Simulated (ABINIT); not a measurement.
# CsI (Pm-3m): G0W0 with and without spin-orbit coupling

Aim: spinor G0W0 for CsI (Pm-3m) beside the scalar-relativistic result.

Method: PBE and many-body steps on it, plane waves, in ABINIT 10.8.3.

### Step 1. The starting structure

It takes space group Pm-3m (No. 221, cubic). Conventional cell: a = 4.567 Å, b = 4.567 Å, c = 4.567 Å, α = 90.00°, β = 90.00°, γ = 90.00°. Nearest to Cs lie 8 I at 3.95 Å. Nearest to I lie 8 Cs at 3.95 Å. Farther neighbours and most contacts between anions are not listed.

The cell and positions come from the Crystallography Open Database and are kept as given unless a step says otherwise. Spin-orbit coupling is left out unless a step names it.

### Step 2. Empty states on the mesh, 4×4×4 mesh, 101 bands

This step: ABINIT 10.8.3; DFT, PBE, plane waves, norm-conserving pseudopotentials.

The sums over transitions need many empty states on a uniform mesh; this step solves for them.

The input, run.abi:

```
acell 3*1.0 Angstrom
rprim 
  4.566700000000 0.000000000000 0.000000000000
  0.000000000000 4.566700000000 0.000000000000
  0.000000000000 0.000000000000 4.566700000000
ntypat 2
znucl 55 53
natom 2
typat 1 2
xred 
  0.000000000000 0.000000000000 0.000000000000
  0.500000000000 0.500000000000 0.500000000000
pp_dirpath "pseudos"
pseudos "Cs.upf, I.upf"
ecut 31
ngkpt 4 4 4
nshiftk 1
shiftk 0 0 0
kptopt 1
chksymbreak 0
iscf -2
irdden 1
istwfk *1
nband 101
nbdbuf 8
tolwfr 1e-09
nstep 60
prtvol 0
indata_prefix "in"
outdata_prefix "out"
tmpdata_prefix "tmp"
```

Run with:

```
> OMP_NUM_THREADS=1 mpirun -n 8 abinit run.abi > log
```

Numbers of over 12 decimals in the logs are rounded to 6 here.

The program printed:

```text
.Version 10.8.3 of ABINIT. v10.8.2 released Aug 2026.

 Symmetries : space group Pm -3 m (#221); Bravais cP (primitive cubic)
[... echo of the input left out ...]
== DATASET  1 ==================================================================
-   mpi_nproc: 8, omp_nthreads: 1 (-1 if OMP is not activated)
-    --> not optimal distribution: autoparal keyword recommended in input file <--

--- !DatasetInfo
iteration_state: {dtset: 1, }
dimensions: {natom: 2, nkpt: 10, mband: 101, nsppol: 1, nspinor: 1, nspden: 1, mpw: 5400, }
cutoff_energies: {ecut:  31.0, pawecutdg:  -1.0, }
[...]
1.50049    1.50049    1.50472    1.50472    1.50472    1.53827    1.54607    1.54607
   1.90429    1.90429    1.91922    1.91922    1.91922    1.93441    1.93441    1.93441
   1.99971    2.00218    2.00231    2.00273    2.00724
 prteigrs : prtvol=0 or 1, do not print more k-points.

== END DATASET(S) ==============================================================
================================================================================

 -outvars: echo values of variables after computation  --------
            nband         101
             nkpt          10
          spgroup         221
 [... the other variables as echoed above ...]

 Calculation completed.
```

Wall time 22 s (8 MPI ranks of AMD EPYC 9B45 (Zen 5), shared host); peak memory 0.66 GiB; 3 min of CPU time.

This step gave:

| Property | Result |
| --- | --- |
| gap | 3.883 eV |
| k of the valence top | 0.5, 0.5, 0 |
| k of the conduction bottom | 0, 0, 0 |
| least direct gap | 3.969 eV |
| k points computed | 10 |
| lowest point of the top converged band, above the valence top | 45.71 eV |

On this mesh the gap is 3.883 eV.

The density comes from a self-consistent run that is not shown.

### Step 3. Screening, 4×4×4 mesh, 93 bands, screening to 119.7 eV

The RPA dielectric matrix is built and inverted for each q.

This step: RPA screening on PBE, plane waves, norm-conserving pseudopotentials.

run.abi: that of step 2 with these lines changed.

```diff
@@ -20,10 +20,11 @@
 chksymbreak 0
-iscf -2
-irdden 1
 istwfk *1
-nband 101
-nbdbuf 8
-tolwfr 1e-09
-nstep 60
-prtvol 0
+occopt 1
+irdwfk 1
+optdriver 3
+nband 93
+ecuteps 4.4
+inclvkb 0
+awtr 1
+symchi 1
 indata_prefix "in"
```

The program printed:

```text
.Version 10.8.3 of ABINIT. v10.8.2 released Aug 2026.

 Symmetries : space group Pm -3 m (#221); Bravais cP (primitive cubic)
[... echo of the input left out ...]
== DATASET  1 ==================================================================
-   mpi_nproc: 8, omp_nthreads: 1 (-1 if OMP is not activated)

--- !DatasetInfo
iteration_state: {dtset: 1, }
dimensions: {natom: 2, nkpt: 10, mband: 93, nsppol: 1, nspinor: 1, nspden: 1, mpw: 5400, }
cutoff_energies: {ecut:  31.0, pawecutdg:  -1.0, }
electrons: {nelect:   1.60000000E+01, charge:   0.00000000E+00, occopt:   1.00000000E+00, tsmear:   1.00000000E-02, }

 SCREENING: Calculation of the susceptibility and dielectric matrices

 Based on a program developped by R.W. Godby, V. Olevano, G. Onida, and L. Reining.
 Incorporated in ABINIT by V. Olevano, G.-M. Rignanese, and M. Torrent.
.Using double precision arithmetic ; gwpc =  8

[... cell and pseudopotentials left out ...]
--------------------------------------------------------------------------------

 ==== K-mesh for the wavefunctions ====
 Number of points in the irreducible wedge :    10
[... list of points left out ...]
 Together with 48 symmetry operations and time-reversal symmetry
 yields    64 points in the full Brillouin Zone.

 ==== Q-mesh for the screening function ====
 Number of points in the irreducible wedge :    10
[... list of points left out ...]
 Together with 48 symmetry operations and time-reversal symmetry
 yields    64 points in the full Brillouin Zone.

 setmesh: FFT mesh size selected  =    30x   30x   30
          total number of points  =        27000

 vcoul_init : cutoff-mode = AUXILIARY_FUNCTION
 q-points for optical limit:   1
     1)      0.000010    0.000020    0.000030

- screening: taking advantage of time-reversal symmetry
- Maximum band index for partially occupied states nbvw = 8
- Remaining bands to be divided among processors   nbcw = 85
- Number of bands treated by each node ~10

 Number of electrons calculated from density =   16.0000; Expected =   16.0000
 average of density, n =  0.024895
 r_s =    2.1245
 omega_plasma =   15.2200 [eV]

 calculating chi0 at frequencies [eV] :
  1    0.000000E+00    0.000000E+00
  2    0.000000E+00    1.521996E+01

--------------------------------------------------------------------------------
  q-point number  1        q = ( 0.000000, 0.000000, 0.000000) [r.l.u.]
--------------------------------------------------------------------------------
[... chi0 elements left out ...]
 For q-point:  0.000010 0.000020 0.000030
  dielectric constant =   2.7904
  dielectric constant without local fields =   3.3320

  Average fulfillment of the sum rule on Im[epsilon] for q-point    1 :     84.72  [%]
[... wings left out ...]
  q-point number  2        q = ( 0.250000, 0.000000, 0.000000) [r.l.u.]
--------------------------------------------------------------------------------
[... chi0 elements left out ...]
  Average fulfillment of the sum rule on Im[epsilon] for q-point    2 :    100.43  [%]

 [... 8 further q-points ...]
```

Elapsed: 6.9 s, on 8 MPI ranks; peak memory 1.5 GiB.

This step gave:

```
ε∞ with local fields, on this mesh, along the program's q direction : 2.790
the same without local fields                                       : 3.332
plasma frequency                                                    : 15.22 eV
plane waves in the screening matrix                                 : 257
```

Local fields lower ε∞ by 16 %.

### Step 4. Scalar-relativistic

The self-energy is evaluated for the states that the input lists, and the levels follow from it, in one-shot runs by the linearised quasiparticle equation.

This step: G0W0 on PBE, plane waves, norm-conserving pseudopotentials.

run.abi: that of step 3 with these lines changed.

```diff
@@ -23,8 +23,17 @@
 irdwfk 1
-optdriver 3
+optdriver 4
 nband 93
+gwcalctyp 0
+ecutsigx 31
+symsigma 1
+nkptgw 2
+kptgw 
+  0.5000000000 0.5000000000 0.0000000000
+  0.0000000000 0.0000000000 0.0000000000
+bdgw 
+  6 10
+  6 11
 ecuteps 4.4
-inclvkb 0
-awtr 1
-symchi 1
+irdscr 1
+ppmodel 1
 indata_prefix "in"
```

The program printed:

```text
.Version 10.8.3 of ABINIT. v10.8.2 released Aug 2026.

 Symmetries : space group Pm -3 m (#221); Bravais cP (primitive cubic)
[... echo of the input left out ...]
== DATASET  1 ==================================================================
-   mpi_nproc: 8, omp_nthreads: 1 (-1 if OMP is not activated)

--- !DatasetInfo
iteration_state: {dtset: 1, }
dimensions: {natom: 2, nkpt: 10, mband: 93, nsppol: 1, nspinor: 1, nspden: 1, mpw: 5400, }
cutoff_energies: {ecut:  31.0, pawecutdg:  -1.0, }
electrons: {nelect:   1.60000000E+01, charge:   0.00000000E+00, occopt:   1.00000000E+00, tsmear:   1.00000000E-02, }

 SIGMA: Calculation of the GW corrections

 Based on a program developped by R.W. Godby, V. Olevano, G. Onida, and L. Reining.
 Incorporated in ABINIT by V. Olevano, G.-M. Rignanese, and M. Torrent.
.Using double precision arithmetic ; gwpc =  8

[... cell and pseudopotentials left out ...]
--------------------------------------------------------------------------------

 ==== K-mesh for the wavefunctions ====
 Number of points in the irreducible wedge :    10
[... list of points left out ...]
 Together with 48 symmetry operations and time-reversal symmetry
 yields    64 points in the full Brillouin Zone.

 ==== Q-mesh for screening function ====
 Number of points in the irreducible wedge :    10
[... list of points left out ...]
 Together with 48 symmetry operations and time-reversal symmetry
 yields    64 points in the full Brillouin Zone.

 vcoul_init : cutoff-mode = AUXILIARY_FUNCTION
 q-points for optical limit:   1
     1)      0.000010    0.000020    0.000030
 setmesh: FFT mesh size selected  =    45x   45x   45
          total number of points  =        91125

 Number of electrons calculated from density =   16.0000; Expected =   16.0000
 average of density, n =  0.024895
 r_s =    2.1245
 omega_plasma =   15.2200 [eV]

 === KS Band Gaps ===
  >>>> For spin  1
   Minimum direct gap =   3.9685 [eV], located at k-point      :   0.0000  0.0000  0.0000
   Fundamental gap    =   3.8826 [eV], Top of valence bands at :   0.5000  0.5000  0.0000
                                       Bottom of conduction at :   0.0000  0.0000  0.0000
 SIGMA fundamental parameters:
 PLASMON POLE MODEL  1
 number of plane-waves for SigmaX                 5257
 number of plane-waves for SigmaC and W            257
 number of plane-waves for wavefunctions          5257
 number of bands                                    93
 number of independent spin polarizations            1
 number of spinorial components                      1
 number of k-points in IBZ                          10
 number of q-points in IBZ                          10
 number of symmetry operations                      48
 number of k-points in BZ                           64
 number of q-points in BZ                           64
 number of frequencies for dSigma/dE                 9
 frequency step for dSigma/dE [eV]                0.25
 number of omega for Sigma on real axis              0
 max omega for Sigma on real axis  [eV]           0.00
 zcut for avoiding poles [eV]                     0.10

 EPSILON^-1 parameters (SCR file):
 dimension of the eps^-1 matrix on file            257
 dimension of the eps^-1 matrix used               257
 number of plane-waves for wavefunctions          5257
 number of bands                                    93
 number of q-points in IBZ                          10
 number of frequencies                               2
 number of real frequencies                          1
 number of imag frequencies                          1

 matrix elements of self-energy operator (all in [eV])

 Perturbative Calculation

--- !SelfEnergy_ee
iteration_state: {dtset: 1, }
kpoint     : [   0.500,    0.500,    0.000, ]
spin       : 1
KS_gap     :    4.255
QP_gap     :    6.018
Delta_QP_KS:    1.763
data: !SigmaeeData |
     Band     E0 <VxcDFT>   SigX SigC(E0)      Z dSigC/dE  Sig(E)    E-E0       E
        6   0.521 -10.693 -14.016   1.730   0.798  -0.252 -11.964  -1.272  -0.751
        7   0.521 -10.693 -14.016   1.730   0.798  -0.252 -11.964  -1.272  -0.751
        8   1.377 -11.175 -14.175   1.588   0.802  -0.246 -12.308  -1.133   0.243
        9   5.632  -6.875  -3.183  -2.944   0.842  -0.188  -6.245   0.630   6.262
       10   6.310  -7.494  -3.617  -2.949   0.840  -0.191  -6.716   0.779   7.089

--- !SelfEnergy_ee
iteration_state: {dtset: 1, }
kpoint     : [   0.000,    0.000,    0.000, ]
spin       : 1
KS_gap     :    3.968
QP_gap     :    5.721
Delta_QP_KS:    1.753
data: !SigmaeeData |
     Band     E0 <VxcDFT>   SigX SigC(E0)      Z dSigC/dE  Sig(E)    E-E0       E
        6   1.291 -11.162 -14.184   1.595   0.803  -0.246 -12.308  -1.146   0.145
        7   1.291 -11.162 -14.184   1.595   0.803  -0.246 -12.308  -1.146   0.145
        8   1.291 -11.162 -14.184   1.595   0.803  -0.246 -12.308  -1.146   0.145
        9   5.259  -6.867  -3.168  -2.981   0.845  -0.183  -6.261   0.607   5.866
       10   5.570  -6.929  -3.251  -2.901   0.841  -0.190  -6.276   0.653   6.223
       11   5.570  -6.929  -3.251  -2.901   0.841  -0.190  -6.276   0.653   6.223

== END DATASET(S) ==============================================================
================================================================================

 -outvars: echo values of variables after computation  --------
           etotal      0.0000000000E+00
            nband          93
             nkpt          10
          spgroup         221
 [... the other variables as echoed above ...]

 Calculation completed.
```

Elapsed: 6 s, on 8 MPI ranks; peak memory 1.6 GiB; 47 s of CPU time.

Numbers from this step:

```yaml
g0w0_gap_on_the_points_computed: 5.623 eV
starting_gap_on_the_mesh: 3.883 eV
k_of_the_valence_top: 0.5, 0.5, 0
k_of_the_conduction_bottom: 0, 0, 0
z_at_the_valence_top: 0.802
z_at_the_conduction_bottom: 0.845
least_direct_g0w0_gap_on_the_computed_points: 5.721 eV
```

The gap on the mesh goes from 3.88 eV to 5.62 eV, a correction of +1.74 eV.

### Step 5. Empty states on the mesh, 4×4×4 mesh, 204 bands

This step: DFT, PBE with spin-orbit coupling, plane waves, norm-conserving pseudopotentials.

run.abi: that of step 4 with these lines changed.

```diff
@@ -15,2 +15,3 @@
 ecut 31
+nspinor 2
 ngkpt 4 4 4
@@ -20,20 +21,10 @@
 chksymbreak 0
+iscf -2
+irdden 1
 istwfk *1
-occopt 1
-irdwfk 1
-optdriver 4
-nband 93
-gwcalctyp 0
-ecutsigx 31
-symsigma 1
-nkptgw 2
-kptgw 
-  0.5000000000 0.5000000000 0.0000000000
-  0.0000000000 0.0000000000 0.0000000000
-bdgw 
-  6 10
-  6 11
-ecuteps 4.4
-irdscr 1
-ppmodel 1
+nband 204
+nbdbuf 18
+tolwfr 1e-09
+nstep 60
+prtvol 0
 indata_prefix "in"
```

The program printed:

```text
.Version 10.8.3 of ABINIT. v10.8.2 released Aug 2026.

 Symmetries : space group Pm -3 m (#221); Bravais cP (primitive cubic)
[... echo of the input left out ...]
== DATASET  1 ==================================================================
-   mpi_nproc: 8, omp_nthreads: 1 (-1 if OMP is not activated)
-    --> not optimal distribution: autoparal keyword recommended in input file <--

--- !DatasetInfo
iteration_state: {dtset: 1, }
dimensions: {natom: 2, nkpt: 10, mband: 204, nsppol: 1, nspinor: 2, nspden: 1, mpw: 5400, }
cutoff_energies: {ecut:  31.0, pawecutdg:  -1.0, }
[...]
1.91913    1.91913    1.93364    1.93364    1.93364    1.93364    1.93630    1.93630
   1.99342    1.99355    1.99811    1.99983    2.00525    2.00532    2.00558    2.00572
   2.00605    2.00672    2.01012    2.01167
 prteigrs : prtvol=0 or 1, do not print more k-points.

== END DATASET(S) ==============================================================
================================================================================

 -outvars: echo values of variables after computation  --------
            nband         204
             nkpt          10
          spgroup         221
 [... the other variables as echoed above ...]

 Calculation completed.
```

Elapsed: 3.1 min, on 8 MPI ranks; peak memory 0.96 GiB.

Numbers from this step:

```
gap                                                           : 3.638 eV
k of the valence top                                          : 0, 0, 0
k of the conduction bottom                                    : 0, 0, 0
least direct gap                                              : 3.638 eV
k points computed                                             : 10
lowest point of the top converged band, above the valence top : 45.46 eV
```

On this mesh the gap is 3.638 eV.

The density comes from a self-consistent run that is not shown, made with spin-orbit coupling and fully relativistic files.

[end of part 1 of 2]

[Paths, hosts, dates, memory and timing lines, banners, echoed tables and standing remarks are left out of the program output.]

[Logs are printed without paths, hosts, clocks, repeated set-up lines and the standing remarks that a program may print on its own settings, such as how far it seeks lower states.]

[Runs of the session that timed out or met a known fault of the program may be left out.]

[Hosts, paths, dates, database ids (printed as entryN), source tags and the programs' standing remarks are cut or masked in the printed files.]

[G0W0 gaps are taken among the corrected bands and points alone; a level outside them can change the order at an edge.]

[Where the unnamed code stands beside ABINIT at settings called matched, ABINIT's density can come from a denser mesh and the files from another edition; pairs whose starting gaps differed by over 0.03 eV were left out, so agreement reads better than it is.]
